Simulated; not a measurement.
# How well the gap of GaP (F-43m) can be computed, part 2 of 3

Aim: a best estimate of the quasiparticle gap of GaP (F-43m), with each correction and its cost laid out.

Density functionals, hybrids, G0W0, plane waves, PAW. Known limits of the many-body steps: not at the basis limit; no spin-orbit coupling.

So far. Step 4 (HSE06): The gap stands +0.66 eV against PBE. Step 5 (HSE06+SOC): The gap stands −0.03 eV against HSE06.

In doubt: masses and optical values from hybrid runs of this build are listed as unsure (step 11), which bears on the screening that GW takes from such a start.

### 6. G0W0, 8×8×8 mesh, 168 empty bands, screening to 150 eV, hard PAW files

Now the one-shot GW correction: screening in the RPA, then the self-energy of the levels asked for. This step takes hard PAW files.

This step: G0W0 on PBE, plane waves, PAW.

File input.yaml:

```yaml
crystal:
  lattice:
    - [0.0, 2.72525, 2.72525]
    - [2.72525, 0.0, 2.72525]
    - [2.72525, 2.72525, 0.0]
  atoms:
    - { symbol: Ga, position: [0.0, 0.0, 0.0] }
    - { symbol: P, position: [0.25, 0.25, 0.25] }
kpoints:
  mp_grid: { grid: [8, 8, 8] }
hamiltonian:
  xc: pbe
  pseudopotentials: { kind: paw, source: dft }
scf:
  occupations: { method: fixed }
gw:
  n_empty_bands: 168
  ecut_chi: 150
  qp_bands: [v2, c2]
  qp_kpoints: band_edges
  screening: { model: contour_deformation }
```

Run with:

```sh
$ dft run input.yaml --threads 3 --pin off --max-ram 92160MiB --backend cuda --events-out ev --progress --plain --runs-dir out --devices 1 --max-vram 13GiB
```

Numbers of over 12 decimals in the logs are rounded to 6 here.

The program printed:

```text
GPUs: using 1 of 1 available (devices: 1).
[...]
GPU FFT provider: cuFFT
GPU libraries: cuBLAS 13.8.2, cuFFT 12.4.0, cuSOLVER 12.3.4
Crystal: 2 atoms, lattice volume = 40.481 Å³
Basis set: ecut = 1020 eV, 2975 PW (Γ)
Bands: 17, of which v1, the nominal top of the filled ones, is band 13 counted from 1 (12 counted from 0)
Symmetry: 24 space group operations
[...]
k-points: 29 of 512 (time reversal used)
[...]
1    15     12.1046    -7.5989    -4.4751   -12.2534  0.7688    12.2845    12.2840  root
[...]
28    12      4.2939   -15.8316     2.5451   -12.5975  0.7240     3.5929     3.6050  root
    28    13      4.4488   -15.1063     2.3230   -12.1052  0.7311     3.7585     3.7707  root
    28    14     12.5700    -7.2911    -4.4728   -11.7846  0.7624    12.5907    12.5907  root
    28    15     12.7346    -8.8418    -5.1497   -14.3067  0.7381    13.0522    13.0498  root
[key lines of the parts left out:]
SCF converged after 7 iterations
Free energy (F): -9170.533660 eV
Fermi energy:    7.867803 eV
```

It took 72 s on 1 × NVIDIA H100 80GB HBM3 (shared by 6 runs) with 3 threads of AMD EPYC 7R13 (Zen 3), shared host; peak memory 1.6 GiB; 73 s of CPU time.

Numbers from this step:

```yaml
bands_summed: 181
rpa_eps_infinity_on_this_mesh_eigenvalues: 10.54, 10.54, 10.54
plane_waves_in_the_screening_matrix: 169
g0w0_gap_on_the_mesh: 2.162 eV
k_of_the_valence_top: 0, 0, 0
k_of_the_conduction_bottom: 0, -0.5, -0.5
starting_gap_on_the_mesh: 1.644 eV
least_direct_g0w0_gap_on_the_computed_points: 2.652 eV
```

The gap on the mesh goes from 1.64 eV to 2.16 eV, a correction of +0.52 eV. Between the two edge states, bare exchange in place of the xc potential would open the gap by 5.32 eV, and correlation takes back 4.81 eV. The start differs from the 1.60 eV found before because this mesh misses an edge (the files differ too).

### 7. G0W0, 8×8×8 mesh, 363 empty bands, screening to 250 eV, hard PAW files

Bands and screening cutoff are moved together, since each hides the error of the other.

Changes to input.yaml since step 6:

```diff
@@ -16,4 +16,4 @@
 gw:
-  n_empty_bands: 168
-  ecut_chi: 150
+  n_empty_bands: 363
+  ecut_chi: 250
   qp_bands: [v2, c2]
```

The program printed:

```text
GPUs: using 1 of 1 available (devices: 1).
[...]
GPU FFT provider: cuFFT
GPU libraries: cuBLAS 13.8.2, cuFFT 12.4.0, cuSOLVER 12.3.4
Crystal: 2 atoms, lattice volume = 40.481 Å³
Basis set: ecut = 1020 eV, 2975 PW (Γ)
Bands: 17, of which v1, the nominal top of the filled ones, is band 13 counted from 1 (12 counted from 0)
Symmetry: 24 space group operations
[...]
k-points: 29 of 512 (time reversal used)
[...]
1    15     12.1046    -7.5989    -4.5521   -12.2534  0.7687    12.2072    12.2070  root
[...]
28    12      4.2939   -15.8316     2.4831   -12.5975  0.7237     3.5287     3.5430  root
    28    13      4.4488   -15.1063     2.2578   -12.1052  0.7312     3.6908     3.7056  root
    28    14     12.5700    -7.2911    -4.5350   -11.7846  0.7623    12.5285    12.5285  root
    28    15     12.7346    -8.8418    -5.2564   -14.3067  0.7382    12.9442    12.9431  root
[key lines of the parts left out:]
SCF converged after 7 iterations
Free energy (F): -9170.533660 eV
Fermi energy:    7.867803 eV
```

It took 2.2 min on 1 × NVIDIA H100 80GB HBM3 (shared by 6 runs) with 3 threads; peak memory 2.4 GiB.

Numbers from this step:

| Item | Value |
| --- | --- |
| bands summed | 376 |
| RPA ε∞ on this mesh (eigenvalues) | 10.54, 10.54, 10.54 |
| plane waves in the screening matrix | 339 |
| G0W0 gap on the mesh | 2.212 eV |
| k of the valence top | 0, 0, 0 |
| k of the conduction bottom | 0, -0.5, -0.5 |
| starting gap on the mesh | 1.644 eV |
| least direct G0W0 gap on the computed points | 2.623 eV |

Against the run with 8×8×8 mesh, 168 empty bands, screening to 150 eV, hard PAW files, the gap moves by +0.05 eV.

### 8. G0W0, 8×8×8 mesh, 680 empty bands, screening to 380 eV, hard PAW files

Changes to input.yaml since step 7:

```diff
@@ -16,4 +16,4 @@
 gw:
-  n_empty_bands: 363
-  ecut_chi: 250
+  n_empty_bands: 680
+  ecut_chi: 380
   qp_bands: [v2, c2]
```

The program printed:

```text
GPUs: using 1 of 1 available (devices: 1).
[...]
GPU FFT provider: cuFFT
GPU libraries: cuBLAS 13.8.2, cuFFT 12.4.0, cuSOLVER 12.3.4
Crystal: 2 atoms, lattice volume = 40.481 Å³
Basis set: ecut = 1020 eV, 2975 PW (Γ)
Bands: 17, of which v1, the nominal top of the filled ones, is band 13 counted from 1 (12 counted from 0)
Symmetry: 24 space group operations
[...]
k-points: 29 of 512 (time reversal used)
[...]
1    15     12.1046    -7.5989    -4.5782   -12.2534  0.7686    12.1810    12.1809  root
[...]
28    12      4.2939   -15.8316     2.4586   -12.5975  0.7237     3.5029     3.5185  root
    28    13      4.4488   -15.1063     2.2346   -12.1052  0.7310     3.6666     3.6823  root
    28    14     12.5700    -7.2911    -4.5624   -11.7846  0.7622    12.5012    12.5011  root
    28    15     12.7346    -8.8418    -5.2973   -14.3067  0.7380    12.9028    12.9022  root
[key lines of the parts left out:]
SCF converged after 7 iterations
Free energy (F): -9170.533660 eV
Fermi energy:    7.867803 eV
```

The job ended after 5.6 min (1 × NVIDIA H100 80GB HBM3 (shared by 6 runs) with 3 threads; peak memory 4.8 GiB; 6.5 min of CPU time).

This step gave:

```yaml
bands_summed: 693
rpa_eps_infinity_on_this_mesh_eigenvalues: 10.54, 10.54, 10.54
plane_waves_in_the_screening_matrix: 701
g0w0_gap_on_the_mesh: 2.233 eV
k_of_the_valence_top: 0, 0, 0
k_of_the_conduction_bottom: 0, -0.5, -0.5
starting_gap_on_the_mesh: 1.644 eV
least_direct_g0w0_gap_on_the_computed_points: 2.618 eV
```

Against the run with 8×8×8 mesh, 363 empty bands, screening to 250 eV, hard PAW files, the gap moves by +0.02 eV.

### 9. G0W0, 8×8×8 mesh, 1089 empty bands, screening to 520 eV, hard PAW files

Changes to input.yaml since step 8:

```diff
@@ -16,4 +16,4 @@
 gw:
-  n_empty_bands: 680
-  ecut_chi: 380
+  n_empty_bands: 1089
+  ecut_chi: 520
   qp_bands: [v2, c2]
```

The program printed:

```text
GPUs: using 1 of 1 available (devices: 1).
[...]
GPU FFT provider: cuFFT
GPU libraries: cuBLAS 13.8.2, cuFFT 12.4.0, cuSOLVER 12.3.4
Crystal: 2 atoms, lattice volume = 40.481 Å³
Basis set: ecut = 1020 eV, 2975 PW (Γ)
Bands: 17, of which v1, the nominal top of the filled ones, is band 13 counted from 1 (12 counted from 0)
Symmetry: 24 space group operations
[...]
k-points: 29 of 512 (time reversal used)
[...]
GPU buffer pool allocated for 91125 grid points (all kernels)
[...]
SCF iter   1: F=—  HF=-9170.672709 eV  |F-HF|=—  |Δ(HF+E_count)|=         —  Δρ=3.84e-2  dr2=6.33e-1  ethr=3.10e-3  ⟨swp⟩=5.3  Hψ=2358  notcnv=0  defer=43
[...]
SCF iter   7: F=-9170.533660 eV  HF=-9170.533660 eV  |F-HF|=8.72e-9  |Δ(HF+E_count)|=   1.02e-6  Δρ=1.09e-5  dr2=2.52e-8  ethr=3.85e-10  ⟨swp⟩=8.8  Hψ=3240  notcnv=0
SCF 1 converged in 7 iterations: F = -9170.533660 eV  dr2 = 2.52e-8
[...]
G₀W₀ screening: q 1/29
[... further progress lines ...]
SCF converged after 7 iterations
Free energy (F): -9170.533660 eV
[...]
Internal energy: -9170.533660 eV  (E = F + TS)
E sigma→0 (E₀):  -9170.533660 eV
Fermi energy:    7.867803 eV
[...]
--- Band table (eV; the first three rows and the last of 29) ---
  k-point 0: bands = [... 9 lower, -4.6251, 7.8678, 7.8678, 7.8678, 9.6995, 11.7555, 11.7555, 11.7555]
  k-point 1: bands = [... 9 lower, -4.4223, 6.2410, 7.6383, 7.6383, 10.3229, 12.1046, 12.1046, 12.3370]
  k-point 2: bands = [... 9 lower, -3.8482, 3.9941, 7.2057, 7.2057, 10.0283, 12.6100, 12.6100, 14.2175]
  k-point 28: bands = [... 9 lower, -1.5657, 1.3219, 4.2939, 4.4488, 12.5700, 12.7346, 13.9735, 14.0136]
[...]
0    12      7.8678   -17.0666     0.9388   -15.4009  0.7660     7.1357     7.1410  root
     0    13      7.8678   -17.0666     0.9388   -15.4009  0.7660     7.1357     7.1410  root
     0    14      9.6995   -10.9331    -4.2639   -15.2633  0.7797     9.7658     9.7657  root
     0    15     11.7555    -7.4896    -4.4675   -12.0217  0.7737    11.8201    11.8200  root
     1    12      7.6383   -16.8564     1.0016   -15.1237  0.7652     6.9015     6.9072  root
     1    13      7.6383   -16.8564     1.0016   -15.1237  0.7652     6.9015     6.9072  root
     1    14     10.3229   -10.0422    -4.2829   -14.3884  0.7765    10.3863    10.3862  root
     1    15     12.1046    -7.5989    -4.5866   -12.2534  0.7685    12.1726    12.1725  root
     2    12      7.2057   -16.6406     1.1677   -14.7261  0.7628     6.4523     6.4589  root
     2    13      7.2057   -16.6406     1.1677   -14.7261  0.7628     6.4523     6.4589  root
     2    14     10.0283    -9.3094    -4.1784   -13.5340  0.7814    10.0745    10.0745  root
     2    15     12.6100    -7.4655    -4.7642   -12.3001  0.7615    12.6805    12.6803  root
     3    12      6.8706   -16.5575     1.3116   -14.4842  0.7604     6.1016     6.1090  root
     3    13      6.8706   -16.5575     1.3116   -14.4842  0.7604     6.1016     6.1090  root
     3    14      9.6731    -9.3960    -4.0613   -13.4845  0.7837     9.7002     9.7002  root
     3    15     12.6552    -7.1380    -4.7332   -11.9290  0.7631    12.7132    12.7131  root
     4    12      6.7501   -16.5375     1.3645   -14.4058  0.7595     5.9751     5.9828  root
     4    13      6.7501   -16.5375     1.3645   -14.4058  0.7595     5.9751     5.9828  root
     4    14      9.5441    -9.4654    -4.0218   -13.5083  0.7843     9.5652     9.5652  root
     4    15     12.5842    -7.0251    -4.6900   -11.7667  0.7653    12.6358    12.6358  root
     5    12      7.2208   -16.5065     1.1299   -14.6379  0.7633     6.4757     6.4821  root
     5    13      7.2208   -16.5065     1.1299   -14.6379  0.7633     6.4757     6.4821  root
     5    14     10.8458    -9.5397    -4.3762   -14.0106  0.7707    10.9406    10.9405  root
     5    15     11.3713    -8.4472    -4.3157   -12.7231  0.7780    11.3315    11.3315  root
[...]
23    12      4.6760   -15.9528     2.1539   -13.0315  0.7332     3.8947     3.9088  root
    23    13      5.9345   -16.0053     1.6447   -13.5806  0.7526     5.1445     5.1545  root
    23    14     11.3267    -9.0470    -4.5222   -13.6297  0.7681    11.3873    11.3872  root
    23    15     12.1662    -6.6422    -4.5042   -11.1021  0.7729    12.1219    12.1218  root
    28    12      4.2939   -15.8316     2.4481   -12.5975  0.7236     3.4919     3.5080  root
    28    13      4.4488   -15.1063     2.2252   -12.1052  0.7310     3.6568     3.6729  root
    28    14     12.5700    -7.2911    -4.5740   -11.7846  0.7622    12.4896    12.4894  root
    28    15     12.7346    -8.8418    -5.3096   -14.3067  0.7380    12.8904    12.8899  root
```

Run time: 12 min. Hardware: 1 × NVIDIA H100 80GB HBM3 (shared by 6 runs) with 3 threads; peak memory 9.3 GiB; 20 min of CPU time.

Numbers from this step:

| Quantity | Value |
| --- | --- |
| bands summed | 1102 |
| RPA ε∞ on this mesh (eigenvalues) | 10.54, 10.54, 10.54 |
| plane waves in the screening matrix | 1067 |
| q-points in the mesh | 512 |
| G0W0 gap on the mesh | 2.244 eV |
| k of the valence top | 0, 0, 0 |
| k of the conduction bottom | 0, -0.5, -0.5 |
| starting gap on the mesh | 1.644 eV |
| Z at the valence top | 0.7660 |
| Z at the conduction bottom | 0.7940 |
| least direct G0W0 gap on the computed points | 2.625 eV |

Against the run with 8×8×8 mesh, 680 empty bands, screening to 380 eV, hard PAW files, the gap moves by +0.011 eV.

Limits: finite bands, cutoff and mesh; no spin-orbit coupling. v1 is the top filled band, c1 the lowest empty one. Levels before and after the correction, in eV, zero at the valence-band top of each column:

|  | conduction bottom | valence top |
| --- | --- | --- |
| Kohn-Sham | 1.64 | 0.00 |
| G0W0 | 2.24 | 0.00 |

|  | level | occupation | energy (eV) |
| --- | --- | --- | --- |
| Kohn-Sham | Γ v2-v1 | 2 | 0.000 |
| Kohn-Sham | Γ c1 | 0 | 1.832 |
| Kohn-Sham | Γ c2 | 0 | 3.888 |
| Kohn-Sham | (0 -0.5 -0.5) v2-v1 | 2 | -2.682 |
| Kohn-Sham | (0 -0.5 -0.5) c1 | 0 | 1.656 |
| Kohn-Sham | (0 -0.5 -0.5) c2 | 0 | 1.826 |
| G0W0 | Γ v2-v1 | 2 | 0.000 |
| G0W0 | Γ c1 | 0 | 2.625 |
| G0W0 | Γ c2 | 0 | 4.679 |
| G0W0 | (0 -0.5 -0.5) v2-v1 | 2 | -2.753 |
| G0W0 | (0 -0.5 -0.5) c1 | 0 | 2.244 |
| G0W0 | (0 -0.5 -0.5) c2 | 0 | 2.527 |

The parts of the quasiparticle energy at the two band edges (eV; QP = start + Σx + Σc − Vxc):

| run | edge | start | Σx | Σc | Vxc | Z | QP |
| --- | --- | --- | --- | --- | --- | --- | --- |
| 181 bands | valence top | 7.87 | -17.07 | 1.09 | -15.40 | 0.77 | 7.30 |
| 181 bands | conduction bottom | 9.52 | -6.94 | -3.72 | -10.60 | 0.79 | 9.46 |
| 376 bands | valence top | 7.87 | -17.07 | 1.00 | -15.40 | 0.77 | 7.20 |
| 376 bands | conduction bottom | 9.52 | -6.94 | -3.77 | -10.60 | 0.79 | 9.41 |
| 693 bands | valence top | 7.87 | -17.07 | 0.96 | -15.40 | 0.77 | 7.16 |
| 693 bands | conduction bottom | 9.52 | -6.94 | -3.78 | -10.60 | 0.79 | 9.39 |
| 1102 bands | valence top | 7.87 | -17.07 | 0.94 | -15.40 | 0.77 | 7.14 |
| 1102 bands | conduction bottom | 9.52 | -6.94 | -3.79 | -10.60 | 0.79 | 9.39 |

### 10. G0W0@PBE, 10×10×10 mesh, 168 empty bands, screening to 150 eV, hard PAW files

Only the mesh changes. It samples the long-range screening, which converges on its own terms. Bands and cutoff differ from the step before, so it is read against an earlier run that matches them.

Changes to input.yaml since step 9:

```diff
@@ -9,3 +9,3 @@
 kpoints:
-  mp_grid: { grid: [8, 8, 8] }
+  mp_grid: { grid: [10, 10, 10] }
 hamiltonian:
@@ -16,4 +16,4 @@
 gw:
-  n_empty_bands: 1089
-  ecut_chi: 520
+  n_empty_bands: 168
+  ecut_chi: 150
   qp_bands: [v2, c2]
```

The program printed:

```text
GPUs: using 1 of 1 available (devices: 1).
[...]
GPU FFT provider: cuFFT
GPU libraries: cuBLAS 13.8.2, cuFFT 12.4.0, cuSOLVER 12.3.4
Crystal: 2 atoms, lattice volume = 40.481 Å³
Basis set: ecut = 1020 eV, 2975 PW (Γ)
Bands: 17, of which v1, the nominal top of the filled ones, is band 13 counted from 1 (12 counted from 0)
Symmetry: 24 space group operations
[...]
k-points: 47 of 1000 (time reversal used)
[...]
1    15     11.9917    -7.5854    -4.4253   -12.1898  0.7709    12.1712    12.1708  root
[...]
46    12      4.3684   -15.8264     2.4979   -12.6407  0.7252     3.6689     3.6807  root
    46    13      4.5070   -15.1584     2.2981   -12.1819  0.7316     3.8165     3.8286  root
    46    14     11.9551    -7.2717    -4.3440   -11.6406  0.7711    11.9799    11.9799  root
    46    15     12.1194    -8.3091    -4.7371   -13.2759  0.7570    12.3499    12.3490  root
[key lines of the parts left out:]
SCF converged after 7 iterations
Free energy (F): -9170.535655 eV
Fermi energy:    7.866571 eV
```

Wall time 4 min (1 × NVIDIA H100 80GB HBM3 (shared by 6 runs) with 3 threads); peak memory 1.9 GiB; 7.6 min of CPU time.

This step gave:

```yaml
bands_summed: 181
rpa_eps_infinity_on_this_mesh_eigenvalues: 10.02, 10.02, 10.02
plane_waves_in_the_screening_matrix: 169
g0w0_gap_on_the_mesh: 2.166 eV
k_of_the_valence_top: 0, 0, 0
k_of_the_conduction_bottom: 0, -0.5, -0.5
starting_gap_on_the_mesh: 1.607 eV
least_direct_g0w0_gap_on_the_computed_points: 2.652 eV
```

Against the run with 8×8×8 mesh, 168 empty bands, screening to 150 eV, hard PAW files, the gap moves by +0.003 eV, while the start moved by −0.04 eV.

### 11. G0W0@HSE06, 8×8×8 mesh, 363 empty bands, screening to 250 eV, hard PAW files

One-shot GW remembers its start. Another functional's orbitals and levels show by how much. Bands and cutoff differ from the step before, so it is read against an earlier run that matches them.

This step: G0W0 on HSE06, plane waves, PAW.

input.yaml, the sections that differ from step 10:

```yaml
kpoints:
  mp_grid: { grid: [8, 8, 8] }
hamiltonian:
  xc: hse06
  pseudopotentials: { kind: paw, source: dft }
gw:
  n_empty_bands: 363
  ecut_chi: 250
  qp_bands: [v2, c2]
  qp_kpoints: band_edges
  screening: { model: contour_deformation }
# crystal, scf: as in step 10
```

The program printed:

```text
GPUs: using 1 of 1 available (devices: 1).
[...]
GPU FFT provider: cuFFT
GPU libraries: cuBLAS 13.8.2, cuFFT 12.4.0, cuSOLVER 12.3.4
Crystal: 2 atoms, lattice volume = 40.481 Å³
Basis set: ecut = 1020 eV, 2975 PW (Γ)
Bands: 17, of which v1, the nominal top of the filled ones, is band 13 counted from 1 (12 counted from 0)
Symmetry: 24 space group operations
[...]
k-points: 29 of 512 (time reversal used)
[...]
1    14     10.8184    -9.5365    -4.1687   -13.5839  0.8006    10.6973    10.6971  root
     1    15     12.5783    -7.3677    -4.3535   -11.5991  0.7942    12.4563    12.4561  root
[...]
28    12      3.5314   -15.7599     2.2037   -13.2586  0.7558     3.2322     3.2338  root
    28    13      3.7369   -15.1619     2.0163   -12.8269  0.7623     3.4166     3.4183  root
    28    14     12.9345    -6.9681    -4.3167   -11.0666  0.7901    12.7169    12.7163  root
    28    15     13.4144    -8.5580    -4.9778   -13.4044  0.7692    13.2833    13.2830  root
[key lines of the parts left out:]
Free energy (F): -9171.610461 eV
Fermi energy:    7.431761 eV
```

Run time: 4.3 min. Hardware: 1 × NVIDIA H100 80GB HBM3 (shared by 6 runs) with 3 threads; peak memory 9.6 GiB; 8.3 min of CPU time.

Numbers from this step:

```
bands summed                                 : 376
RPA ε∞ on this mesh (eigenvalues)            : 7.773, 7.773, 7.773
plane waves in the screening matrix          : 339
G0W0 gap on the mesh                         : 2.509 eV
k of the valence top                         : 0, 0, 0
k of the conduction bottom                   : 0, -0.5, -0.5
starting gap on the mesh                     : 2.287 eV
least direct G0W0 gap on the computed points : 3.054 eV
```

Against the run with 8×8×8 mesh, 363 empty bands, screening to 250 eV, hard PAW files on PBE, the gap moves by +0.30 eV, while the start moved by +0.64 eV.

[end of part 2 of 3]

[Paths, hosts, dates, memory and timing lines, banners, echoed tables and standing remarks are left out of the program output.]

[Logs are printed without paths, hosts, clocks, repeated set-up lines and the standing remarks that a program may print on its own settings, such as how far it seeks lower states.]

[Runs of the session that timed out or met a known fault of the program may be left out.]

[Cells called generated may have been cut or substituted from an entry of the Crystallography Open Database or the Materials Project.]

[Hosts, paths, dates, database ids (printed as entryN), source tags and the programs' standing remarks are cut or masked in the printed files.]
